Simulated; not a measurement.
# Angle-resolved view of monolayer H-MoS2, part 2 of 3

How far below the vacuum do the levels of monolayer H-MoS2 lie, and where along the normal do they sit?

What experiments report for this system:
- Band energy, valence band maximum at K above that at Gamma: 0.16 eV (scanning tunnelling spectroscopy; monolayer grown on HOPG; 77 K; Difference of STS thresholds assigned to K and Gamma; monolayer on graphite). “Determination of band alignment in the single-layer MoS2/WSe2 heterojunction”, 2015, pmc:4518320.
- Spin–orbit splitting, valence band splitting at K: 144 meV (ARPES, EDC fit, hv=31 eV; MBE-grown epitaxial monolayer islands on graphene/Ir(111); 20 K; From a fit to the energy distribution curve at K; supported on graphene/Ir(111)). “Narrow photoluminescence peak of epitaxial MoS2 on graphene/Ir(111)”, 2018, arxiv:1809.01886.
- Spin–orbit splitting, valence band splitting at K: 145 meV (ARPES; epitaxial monolayer on gold; Literature value cited from ref. 46; epitaxial monolayer on gold, substrate interaction possible). Quoted in “Excitons, trions and Rydberg states in monolayer MoS2 revealed by low temperature photocurrent spectroscopy”, 2020, arxiv:2004.02526.

DFT, PBE, plane-wave PAW, default files, scalar-relativistic (the session's first sound run).

So far, ionisation potential, upper face (eV): step 3 (relaxing the atoms) 5.92.

## 4. Layer-resolved bands, DOS and potential

The main run: bands along the zone's path, the projected DOS and the planar potential.

input.yaml

```yaml
crystal:
  lattice:
    - [3.1532989578, 0.0, 0.0]
    - [-1.5766494789, 2.7308370031, 0.0]
    - [0.0, 0.0, 18.08115]
  atoms:
    - { symbol: S, position: [0.0, 0.0, 0.5866639832] }
    - { symbol: Mo, position: [0.6666666667, 0.3333333333, 0.4999369424] }
    - { symbol: S, position: [0.0, 0.0, 0.4132290074] }
kpoints:
  mp_grid: { grid: [12, 12, 1] }
scf:
  occupations: { method: fermi_dirac, width: 0.02 }
  n_extra_bands: 8
hamiltonian:
  xc: pbe
  pseudopotentials: { kind: paw }
output:
  forces: true
  write_potential: true
  volumetric_format: []
  efg: { contact_densities: true }
  dos:
    projected: true
    de: 0.05
    e_range: [-30, 12]
    method: { smearing: { sigma: 0.12, scheme: gaussian } }
  eigenstates:
    kpoints:
      - [0.33333333, 0.33333333, 0.0]
      - [0.31666667, 0.31666667, 0.0]
      - [0.3, 0.3, 0.0]
      - [0.28333333, 0.28333333, 0.0]
      - [0.26666667, 0.26666667, 0.0]
      - [0.25, 0.25, 0.0]
      # [... 40 more points ...]
      - [0.36666667, 0.26666667, 0.0]
      - [0.35, 0.3, 0.0]
    e_range: [-8.0, 6.0]
    unfold:
      supercell_matrix: [[1, 0, 0], [0, 1, 0], [0, 0, 1]]
      layers:
        axis: 3
        edges: [0.193572, 0.436055, 0.457313, 0.542687, 0.563945, 0.806428]
```

Command:

```console
dft run input.yaml --threads 2 --pin off --max-ram 4096MiB --backend cpu --events-out ev --progress --plain --runs-dir out
```

Numbers of over 12 decimals in the logs are rounded to 6 here.

Log:

```text
Warning: the atoms were moved onto the symmetric positions of the space group found under crystal.symmetry.tolerance 1.0e-5 (fractional; no operation is sought that the atoms, as they stand in a round, miss by more than twice it, and no atom is moved by as much as it), and the run uses the moved positions. Before a round's move an operation carried an atom to 2.30e-4 Å from where it should land, the largest such dist [...]
[...]
Crystal: 3 atoms, lattice volume = 155.699 Å³
Basis set: ecut = 420 eV, 2989 PW (Γ), exchange–correlation on 48×48×250 points (8 copies of the dense FFT grid, shifted against one another)
Bands: 21, of which v1, the nominal top of the filled ones, is band 13 counted from 1 (12 counted from 0)
Symmetry: 12 space group operations
[...]
k-points: 19 of 144 (time reversal used)
[...]
SCF iter   1: F=—  HF=-6762.797845 eV  |F-HF|=—  |Δ(HF+E_count)|=         —  Δρ=3.29e-3  dr2=5.78e-3  ethr=1.77e-3  ⟨swp⟩=9.4  Hψ=2679  notcnv=0  defer=1
[...]
SCF iter   9: F=-6762.806589 eV  HF=-6762.806589 eV  |F-HF|=1.09e-11  |Δ(HF+E_count)|=   7.91e-9  Δρ=2.72e-7  dr2=9.38e-11  ethr=3.63e-12  ⟨swp⟩=9.7  Hψ=2499  notcnv=0
SCF 1 converged in 9 iterations: F = -6762.806589 eV  dr2 = 9.38e-11
[...]
NSCF: frozen V_eff on 48 k-points
[...]
SCF converged after 9 iterations
an eigenvalue changed by more than its tolerance at an iteration that met the thresholds in force, so the SCF went on 1 time: the last check found none over its tolerance
Free energy (F): -6762.806589 eV
[...]
Internal energy: -6762.806589 eV  (E = F + TS)
E sigma→0 (E₀):  -6762.806589 eV
Fermi energy:    0.525194 eV
[...]
--- Forces (eV/Å), atoms counted from 1 ---
  atom   1  S      0.00000000     0.00000000     0.09953705
  atom   2  Mo     0.00000000     0.00000000     0.00000000
  atom   3  S      0.00000000     0.00000000    -0.09953705
  max |Σ_I F_I| component: 1.25e-16 eV/Å
[...]
atom   1  S  V_zz =    -5.562560   η = 0.0000   by run symmetry: allowed
            electrostatic potential = -1625.227649 V   contact ρ = 19771.200844 e/Å³
  atom   2  Mo V_zz =    -7.314924   η = 0.0000   by run symmetry: allowed
            electrostatic potential = -6339.679571 V   contact ρ = 595254.930773 e/Å³
  atom   3  S  V_zz =    -5.562560   η = 0.0000   by run symmetry: allowed
            electrostatic potential = -1625.227649 V   contact ρ = 19771.200844 e/Å³
--- Band table (eV; the first three rows and the last of 19) ---
  k-point 0: bands = [... 9 lower, -2.2212, -1.8110, -1.8110, -0.4505, 2.4757, 2.4757, 2.7108, 2.7108, ... 4 higher]
  k-point 1: bands = [... 9 lower, -2.6711, -1.9799, -1.5262, -0.4934, 2.3367, 2.4134, 2.5914, 2.6584, ... 4 higher]
  k-point 2: bands = [... 9 lower, -2.5156, -2.3767, -1.4560, -0.7063, 1.9415, 2.2771, 2.3161, 3.0740, ... 4 higher]
  k-point 18: bands = [... 9 lower, -3.9158, -3.2844, -2.5667, -0.3649, 1.4151, 2.6680, 3.2512, 4.6401, ... 4 higher]
```

Wall time 13 s (2 threads of Arm Neoverse V1, shared host); peak memory 0.43 GiB.

This step gave:

- free energy: -6762.8066 eV
- symmetry operations: 12
- share of occupied states in no projected shell: 0.011 of the occupied states in the window

A(k,E), total over k along the path and E. Zero: valence-band maximum.

Ten even steps from '0' (0.02 eV⁻¹) to '9' (6.16 eV⁻¹), each cell a mean:
```
000000121000000001221222331000
232000001210110221022000003432
223443211379998422200122222122
001222356531012554444432222000
222112221000000011110000000222
000000000000000000000000000000
000000000000000000000000000000
000000000000000000000000000000
221000000222222210000000001222
001222222100000022100123221000
000013322222122222235422200000
001220000024543102442100120000
221002223423232353000122233222
100120012355555301220000001101
234311233320001331002222222432
233344432000000024310000000122
210003100000000000243222222222
210120000000000000001221100012
024422222100000122221011123420
210000000122222100001221222122
000000000000000000000001000000
000000000000000000000000000000
```
Columns: k along the path (Å⁻¹) from 0 to 3.14; rows upwards: E (eV) from -6.81 to 4.13.

A(k,E), top over k along the path and E. Zero: valence-band maximum.

Ten even steps from '0' (0.00 eV⁻¹) to '9' (1.74 eV⁻¹), each cell a mean:
```
000000021000000001221122220000
111000001211110221011000002211
222221101379998421100000000012
000011235531012443222100000000
000011221000000001100000000000
000000000000000000000000000000
000000000000000000000000000000
000000000000000000000000000000
000000000111111100000000000000
000111122100000011000122110000
000013332221012232123332200000
001320000012432101443110121000
221002212212221232000122234222
100120011232222201110000001201
345311222100000121001121222443
233343431000000013310000000122
310002100000000000243222222123
310120000000000000002322100013
024422111100000011110011223420
210000000011111100001222222112
000000000000000000000001000000
000000000000000000000000000000
```
Columns: k along the path (Å⁻¹) from 0 to 3.14; rows upwards: E (eV) from -6.81 to 4.13.

A(k,E), middle over k along the path and E. Zero: valence-band maximum.

Ten even steps from '0' (0.01 eV⁻¹) to '9' (2.10 eV⁻¹), each cell a mean:
```
100000131000000002322333451001
454100001210100221133100014764
336975311379998533300245565233
002345678731013565689977664100
554234431000000012211111002455
100000000000000000000000000001
000000000000000000000000000000
000000000000000000000000000000
553000001233333210000000013455
002443333100000023200234332100
000012211122122111356421100000
000110010134643202431100010000
211002225632222574000111112122
000110012379997411221000000100
012211223430002431012222221210
333333443100000034310000000123
210002100000000000232233333222
100010000000000000001110000001
013323333200000133321000012210
210000000133333200001211111012
000000000000000000000000000000
000000000000000000000000000000
```
Columns: k along the path (Å⁻¹) from 0 to 3.14; rows upwards: E (eV) from -6.81 to 4.13.

Peaks of A(k,E) at the labelled points: for each region the eleven nearest the zero at most, each over 6 % of that point's highest, and the highest may be left out; weight and spread sum the levels within three half widths or 0.3 eV, so near peaks share levels. Peaks of the spectral function, the first 40 of 81 rows:

| point | weight on | E (eV) | A (1/eV) | weight near the peak | rms spread of levels (eV) |
| --- | --- | --- | --- | --- | --- |
| K | total | -5.49 | 4.027 | 1 | 0 |
| K | total | -4.65 | 4.139 | 1 | 0 |
| K | total | -4.11 | 4.147 | 1 | 0 |
| K | total | -3.55 | 4.165 | 1 | 0 |
| K | total | -2.91 | 4.07 | 1 | 0 |
| K | total | -2.21 | 4.025 | 1 | 0 |
| K | total | -0.01 | 3.946 | 1 | 0 |
| K | total | 1.77 | 3.958 | 1 | 0 |
| K | total | 3.03 | 4.076 | 1 | 0 |
| K | total | 3.61 | 4.057 | 1 | 0 |
| K | top | -5.49 | 0.994 | 0.246 | 0 |
| K | top | -4.65 | 1.373 | 0.334 | 0 |
| K | top | -4.11 | 1.205 | 0.29 | 0 |
| K | top | -3.55 | 1.063 | 0.252 | 0 |
| K | top | -2.91 | 1.612 | 0.401 | 0 |
| K | top | -2.21 | 1.153 | 0.285 | 0 |
| K | top | -0.01 | 0.379 | 0.095 | 0 |
| K | top | 1.77 | 0.202 | 0.05 | 0 |
| K | top | 3.03 | 0.992 | 0.247 | 0 |
| K | top | 3.61 | 0.493 | 0.119 | 0 |
| K | middle | -5.49 | 1.151 | 0.287 | 0 |
| K | middle | -4.65 | 0.523 | 0.12 | 0 |
| K | middle | -4.11 | 1.016 | 0.244 | 0 |
| K | middle | -3.55 | 1.687 | 0.415 | 0 |
| K | middle | -2.93 | 0.288 | 0.061 | 0 |
| K | middle | -2.21 | 1.174 | 0.293 | 0 |
| K | middle | -0.01 | 2.971 | 0.755 | 0 |
| K | middle | 1.77 | 2.943 | 0.745 | 0 |
| K | middle | 3.03 | 1.866 | 0.452 | 0 |
| K | middle | 3.61 | 2.709 | 0.672 | 0 |
| Γ | total | -5.69 | 3.952 | 1 | 0 |
| Γ | total | -2.57 | 8.056 | 2 | 0 |
| Γ | total | -1.85 | 4.366 | 1 | 0 |
| Γ | total | -1.45 | 8.15 | 2 | 0 |
| Γ | total | -0.09 | 4.026 | 1 | 0 |
| Γ | total | 2.85 | 8.756 | 4 | 0.118 |
| Γ | total | 3.07 | 8.802 | 4 | 0.118 |
| Γ | top | -5.69 | 0.834 | 0.211 | 0 |
| Γ | top | -2.57 | 0.939 | 0.23 | 0 |
| Γ | top | -1.85 | 1.329 | 0.319 | 0 |

The DOS has structure finer than the step of the table below, so its rows give means over 1 eV, whole bins alone (the curve runs from -15.9 to 6.37 eV). Peaks (eV: height): total -12.1: 5.03, -3.8: 4.91, -3.2: 5.27, 2.7: 4.93; S 3p -5.0: 2.65, -3.8: 2.98, -3.2: 3.33, -1.7: 2.75; Mo 4d -3.2: 1.71, -0.7: 1.94, 2.3: 3.13, 2.7: 2.93; S 3s -12.1: 4.05; Mo 5s -13.8: 0.236, -13.4: 0.235, -13.0: 0.220, -3.8: 0.220.

* holds the states left over by the projection beside any projected weight of its own. DOS against E, zero at the valence-band maximum; means over each step; values in states/eV/cell:

| E (eV) | total | S 3p | Mo 4d | S 3s | Mo 5s | Mo 5p* |
| --- | --- | --- | --- | --- | --- | --- |
| -15 | 1.6e-5 | 0 | 0 | 8.9e-6 | 7.1e-6 | 0 |
| -14 | 0.340 | 0.00934 | 0.00316 | 0.200 | 0.125 | 0.00164 |
| -13 | 1.23 | 0.0451 | 0.0664 | 0.959 | 0.146 | 0.0150 |
| -12 | 2.43 | 0.0512 | 0.353 | 1.96 | 0.0382 | 0.0198 |
| -11 | 0 | 0 | 0 | 0 | 0 | 0 |
| -10 | 0 | 0 | 0 | 0 | 0 | 0 |
| -9 | 0 | 0 | 0 | 0 | 0 | 0 |
| -8 | 0 | 0 | 0 | 0 | 0 | 0 |
| -7 | 0 | 0 | 0 | 0 | 0 | 0 |
| -6 | 0.483 | 0.306 | 0.122 | 0.0163 | 0.0295 | 0.00810 |
| -5 | 2.48 | 1.52 | 0.798 | 0.0535 | 0.0598 | 0.0426 |
| -4 | 2.35 | 1.43 | 0.640 | 0.162 | 0.0747 | 0.0466 |
| -3 | 2.57 | 1.55 | 0.926 | 0.0482 | 0.0117 | 0.0403 |
| -2 | 2.83 | 1.88 | 0.817 | 0.0683 | 0.00971 | 0.0560 |
| -1 | 2.47 | 1.44 | 0.921 | 0.0354 | 0.0175 | 0.0566 |
| 0 | 0.808 | 0.241 | 0.537 | 0.00778 | 0.00482 | 0.0169 |
| 1 | 1.4e-4 | 2.0e-5 | 1.1e-4 | 0 | 7.9e-6 | 2.2e-6 |
| 2 | 2.31 | 0.746 | 1.45 | 0.0202 | 0.0219 | 0.0700 |
| 3 | 3.41 | 1.20 | 1.93 | 0.0964 | 0.0331 | 0.150 |
| 4 | 1.80 | 0.808 | 0.822 | 0.0711 | 2.5e-4 | 0.0937 |
| 5 | 0.527 | 0.185 | 0.242 | 0.0451 | 0.00308 | 0.0516 |

Sums over each group's atoms; a table of it gives point samples, which can step over narrow peaks. DOS of the group against E, zero at the valence-band maximum; values in states/eV:

| E (eV) | layer 2: Mo 4d | layer 1: S 3p | layer 3: S 3p | layer 1: S 3s | layer 3: S 3s | layer 2: Mo 5s |
| --- | --- | --- | --- | --- | --- | --- |
| -14 | 0.00253 | 0.00505 | 0.00505 | 0.129 | 0.129 | 0.179 |
| -12 | 0.578 | 0.0265 | 0.0265 | 1.41 | 1.41 | 0.0249 |
| -10 | 0 | 0 | 0 | 0 | 0 | 0 |
| -8 | 0 | 0 | 0 | 0 | 0 | 0 |
| -6 | 0.0319 | 0.0529 | 0.0529 | 0.00272 | 0.00272 | 0.0116 |
| -4 | 0.886 | 0.953 | 0.953 | 0.114 | 0.114 | 0.0903 |
| -2 | 0.887 | 0.925 | 0.925 | 0.0434 | 0.0434 | 0.00279 |
| 0 | 0.402 | 0.0803 | 0.0803 | 0.00242 | 0.00242 | 0.00244 |
| 2 | 1.45 | 0.410 | 0.410 | 0.0111 | 0.0111 | 0.0278 |
| 4 | 0.764 | 0.390 | 0.390 | 0.0309 | 0.0309 | 0 |
| 6 | 0.0115 | 0.00523 | 0.00523 | 0.00573 | 0.00573 | 0.0461 |

This run's widths, added to any smearing of the DOS itself: Gaussian 0.2 eV, Lorentzian 0.2 eV plus 0.08 an eV of depth. The intensity by binding energy, zero at the valence-band maximum; values in % of the maximum within 13 eV:

| binding energy (eV) | 60 eV | 1486.7 eV | 2984.3 eV | 8047.8 eV |
| --- | --- | --- | --- | --- |
| -1 | 3.46 | 2.76 | 1.64 | 0.821 |
| 0 | 31.1 | 26.3 | 14.3 | 5.23 |
| 1 | 83.3 | 59.5 | 32.2 | 12.7 |
| 2 | 91.4 | 64.5 | 36.0 | 15.5 |
| 3 | 90.7 | 65.9 | 36.5 | 15.4 |
| 4 | 80.5 | 60.9 | 37.8 | 21.8 |
| 5 | 72.4 | 52.8 | 30.1 | 14.3 |
| 6 | 21.8 | 16.4 | 9.99 | 5.71 |
| 7 | 5.67 | 4.91 | 3.51 | 2.55 |
| 8 | 3.77 | 3.93 | 3.28 | 2.83 |
| 9 | 3.99 | 4.88 | 4.50 | 4.25 |
| 10 | 6.28 | 8.51 | 8.26 | 8.09 |
| 11 | 16.1 | 22.9 | 22.6 | 22.5 |
| 12 | 62.1 | 89.7 | 89.4 | 89.0 |
| 13 | 43.3 | 63.7 | 64.7 | 66.1 |
| 14 | 16.2 | 24.3 | 25.1 | 26.4 |
| 15 | 5.91 | 8.67 | 8.85 | 9.20 |

Maxima picked by a test of local sharpness, so broad peaks and shoulders can be missing; peaks within 0.45 eV of a curve's cut are left out. Valence peaks, by row:

| photon energy (eV) | binding energy (eV) | height (% of the maximum within 13 eV) | main shell | its share (%) |
| --- | --- | --- | --- | --- |
| 60 | 12.26 | 68.99 | S 3s | 84.35 |
| 60 | 5.11 | 74.61 | S 3p | 51.78 |
| 60 | 3.81 | 89.83 | S 3p | 52.24 |
| 60 | 3.21 | 100 | S 3p | 51.87 |
| 60 | 1.81 | 98.23 | S 3p | 59.02 |
| 60 | 0.7599 | 94.03 | Mo 4d | 63.16 |
| 1487 | 12.26 | 100 | S 3s | 89.54 |
| 1487 | 5.11 | 54.55 | Mo 4d | 58.21 |
| 1487 | 3.81 | 68.23 | Mo 4d | 48.89 |
| 1487 | 3.21 | 72.74 | Mo 4d | 58.27 |
| 1487 | 1.81 | 67.53 | Mo 4d | 51.96 |
| 1487 | 0.7099 | 76.29 | Mo 4d | 77.61 |
| 2984 | 12.26 | 100 | S 3s | 93.63 |
| 2984 | 5.11 | 31.11 | Mo 4d | 53.74 |
| 2984 | 3.81 | 42.63 | Mo 4d | 41.2 |
| 2984 | 3.21 | 41.09 | Mo 4d | 54.31 |
| 2984 | 1.86 | 37.76 | Mo 4d | 49.75 |
| 2984 | 0.7099 | 41.5 | Mo 4d | 75.12 |
| 8048 | 12.31 | 100 | S 3s | 96 |
| 8048 | 5.16 | 14.77 | Mo 4d | 33.45 |
| 8048 | 3.81 | 25.1 | S 3s | 52.72 |
| 8048 | 1.81 | 16.64 | S 3s | 39.12 |
| 8048 | 0.7099 | 15.61 | Mo 4d | 59.33 |

From the valence-band maximum. Planar mean, electrostatic potential against z:

| z (Å) | planar mean, electrostatic potential (eV) |
| --- | --- |
| 0 | 5.92 |
| 1 | 5.92 |
| 2 | 5.92 |
| 3 | 5.92 |
| 4 | 5.92 |
| 5 | 5.90 |
| 6 | 5.41 |
| 7 | -4.02 |
| 8 | -6.68 |
| 9 | -18.5 |
| 10 | -6.31 |
| 11 | -5.26 |
| 12 | 5.27 |
| 13 | 5.89 |
| 14 | 5.92 |
| 15 | 5.92 |
| 16 | 5.92 |
| 17 | 5.92 |

Shapes are the site's partial DOS without matrix elements, which overweights lines from ligand s bands. Intensity against emission energy less the core level's binding energy, zero at the valence-band maximum; read off at these points; values in % of the unpolarised maximum:

| emission energy less the core level's binding energy (eV) | S K-beta | S K-beta, E along x | S K-beta, E along y | S K-beta, E along z | S L2,3 | Mo L-beta2 |
| --- | --- | --- | --- | --- | --- | --- |
| -15.50 | 0.675 | 0.655 | 0.655 | 0.716 | 4.94 | 3.88 |
| -15.00 | 0.820 | 0.787 | 0.787 | 0.886 | 7.57 | 4.78 |
| -14.50 | 1.05 | 0.997 | 0.997 | 1.16 | 12.9 | 6.06 |
| -14.00 | 1.41 | 1.33 | 1.33 | 1.56 | 22.7 | 7.93 |
| -13.50 | 1.89 | 1.82 | 1.82 | 2.05 | 38.0 | 10.5 |
| -13.00 | 2.45 | 2.38 | 2.38 | 2.59 | 64.1 | 13.7 |
| -12.50 | 2.81 | 2.71 | 2.71 | 3.02 | 95.1 | 16.4 |
| -12.00 | 2.62 | 2.47 | 2.47 | 2.91 | 89.1 | 17.0 |
| -11.50 | 2.12 | 2.02 | 2.02 | 2.32 | 46.6 | 15.1 |
| -11.00 | 1.83 | 1.79 | 1.79 | 1.92 | 20.9 | 12.4 |
| -10.50 | 1.80 | 1.80 | 1.80 | 1.81 | 11.2 | 10.5 |
| -10.00 | 1.94 | 1.97 | 1.97 | 1.89 | 6.94 | 9.50 |
| -9.50 | 2.21 | 2.27 | 2.27 | 2.11 | 4.74 | 9.31 |
| -9.00 | 2.63 | 2.72 | 2.72 | 2.46 | 3.46 | 9.81 |
| -8.50 | 3.26 | 3.40 | 3.40 | 2.98 | 2.66 | 11.0 |
| -8.00 | 4.21 | 4.44 | 4.44 | 3.76 | 2.13 | 13.1 |
| -7.50 | 5.78 | 6.17 | 6.17 | 5.01 | 1.78 | 16.4 |
| -7.00 | 8.66 | 9.39 | 9.39 | 7.18 | 1.58 | 21.7 |
| -6.50 | 14.9 | 16.5 | 16.5 | 11.6 | 1.60 | 30.3 |
| -6.00 | 29.6 | 33.3 | 33.3 | 22.1 | 2.35 | 43.2 |
| -5.50 | 53.4 | 59.6 | 59.6 | 41.0 | 4.00 | 58.4 |
| -5.00 | 66.5 | 73.2 | 73.2 | 53.2 | 4.66 | 70.3 |
| -4.50 | 66.2 | 67.9 | 67.9 | 62.7 | 5.26 | 78.3 |
| -4.00 | 79.1 | 71.0 | 71.0 | 95.3 | 11.6 | 86.9 |
| -3.73 | 86.3 | 78.0 | 78.0 | 103 | 12.8 | 91.7 |
| -3.50 | 89.6 | 85.4 | 85.4 | 98.1 | 10.3 | 95.2 |
| -3.33 | 90.7 | 90.3 | 90.3 | 91.5 | 8.22 | 97.3 |
| -3.13 | 89.3 | 92.4 | 92.4 | 83.2 | 6.13 | 99.0 |
| -3.00 | 86.7 | 90.9 | 90.9 | 78.4 | 4.94 | 99.6 |
| -2.50 | 80.2 | 81.8 | 81.8 | 77.2 | 3.04 | 99.7 |
| -2.00 | 94.5 | 85.5 | 85.5 | 112 | 5.76 | 98.5 |
| -1.73 | 99.9 | 86.5 | 86.5 | 127 | 6.22 | 97.8 |
| -1.63 | 99.7 | 85.6 | 85.6 | 128 | 5.78 | 97.6 |
| -1.50 | 97.7 | 83.1 | 83.1 | 127 | 4.98 | 97.6 |
| -1.00 | 78.7 | 65.2 | 65.2 | 106 | 3.07 | 98.5 |
| -0.50 | 49.8 | 41.3 | 41.3 | 66.9 | 2.45 | 92.3 |
| 0.00 | 24.8 | 20.4 | 20.4 | 33.6 | 0.959 | 71.0 |
| 0.50 | 11.2 | 9.56 | 9.56 | 14.6 | 0.384 | 46.7 |
| 1.00 | 6.54 | 5.74 | 5.74 | 8.13 | 0.311 | 30.2 |

Sums over each group's atoms; left-over states aren't shared out by site. Site centres, by row:

| group | element | shell | occupied states | centre of occupied part (eV) | centre up to the window's top (eV) |
| --- | --- | --- | --- | --- | --- |
| layer 1 | S | 3s | 1.756 | -11.46 | -10.46 |
| layer 1 | S | 3p | 4.238 | -3.118 | -1.485 |
| layer 2 | Mo | 5s | 0.5169 | -9.56 | -6.54 |
| layer 2 | Mo | 4d | 5.185 | -3.435 | -0.4581 |
| layer 3 | S | 3s | 1.756 | -11.46 | -10.46 |
| layer 3 | S | 3p | 4.238 | -3.118 | -1.485 |

Window up to 6.4 eV. Shell moments, by row:

| element | shell | occupied states an atom | centre of occupied part (eV) | rms width of occupied part (eV) | centre up to the window's top (eV) | rms width up to the window's top (eV) |
| --- | --- | --- | --- | --- | --- | --- |
| S | 3s | 1.756 | -11.46 | 2.948 | -10.46 | 4.726 |
| S | 3p | 4.238 | -3.118 | 1.863 | -1.485 | 3.226 |
| Mo | 5s | 0.5169 | -9.56 | 4.656 | -6.54 | 7.203 |
| Mo | 5p* | 0.3035 | -3.942 | 3.518 | 3.158 | 4.303 |
| Mo | 4d | 5.185 | -3.435 | 3.09 | -0.4581 | 3.969 |

Shapes are the site's partial DOS without matrix elements, which overweights lines from ligand s bands. Emission peaks, by row:

| line | energy (eV) | height (%) |
| --- | --- | --- |
| S K-beta | -4.96 | 66.73 |
| S K-beta | -3.31 | 90.77 |
| S K-beta | -1.71 | 100 |
| S K-beta, E along x | -5.01 | 73.33 |
| S K-beta, E along x | -3.16 | 92.51 |
| S K-beta, E along x | -1.81 | 86.74 |
| S K-beta, E along y | -5.01 | 73.33 |
| S K-beta, E along y | -3.16 | 92.51 |
| S K-beta, E along y | -1.81 | 86.74 |
| S K-beta, E along z | -3.76 | 103 |
| S K-beta, E along z | -1.61 | 128 |
| S L2,3 | -12.31 | 100 |
| S L2,3 | -3.81 | 13.11 |
| S L2,3 | -1.81 | 6.37 |
| Mo L-beta2 | -12.16 | 17.11 |
| Mo L-beta2 | -2.76 | 100 |
| Mo L-beta2 | -1.01 | 98.54 |

The spectra weight each projected shell by its atomic cross section (Dirac–Hartree–Slater) and angular factor, for linear light with the analyser at 0° from the polarisation. Broadening, on top of any smearing of the DOS itself: a Gaussian of 0.2 eV and a Lorentzian of 0.2 eV plus 0.08 times the binding energy (full widths), Fermi edge at 300 K. Each atom is damped by exp[−depth/(λ cos θ)], θ = 30° from the normal, λ from the universal curve. Curves are cut 10 eV under the photon energy, above any shell that the free atom's threshold puts out of reach, or at the lower edge of the window: 16 eV at 60 eV, 16 eV at 1486.7 eV, 16 eV at 2984.3 eV and 16 eV at 8047.8 eV. A star in tables and legends marks shells that hold the states left over by the projection (1.1 % of the filled ones), a stand-in for orbitals that the files don't project on. Dipole terms alone, which is rough above 3 keV; no background, satellites or final-state effects.

Share of each shell in the spectrum's area (%), by photon energy:

| shell | 60 eV | 1486.7 eV | 2984.3 eV | 8047.8 eV |
| --- | --- | --- | --- | --- |
| S 3s | 24.7 | 41.3 | 57.9 | 78.1 |
| S 3p | 37.9 | 18.4 | 11.8 | 5.0 |
| Mo 5s | 0.4 | 1.3 | 2.6 | 5.9 |
| Mo 4d | 36.9 | 38.8 | 27.4 | 10.7 |

[end of part 2 of 3]

[Logs are printed without paths, hosts, clocks, repeated set-up lines and the standing remarks that a program may print on its own settings, such as how far it seeks lower states.]

[Hosts, paths, dates, database ids (printed as entryN), source tags and the programs' standing remarks are cut or masked in the printed files.]

[Maps of the electrostatic potential energy from the program leave out the sawtooth potential of an applied field or a dipole correction, so their vacuum need not be flat; work functions include it.]
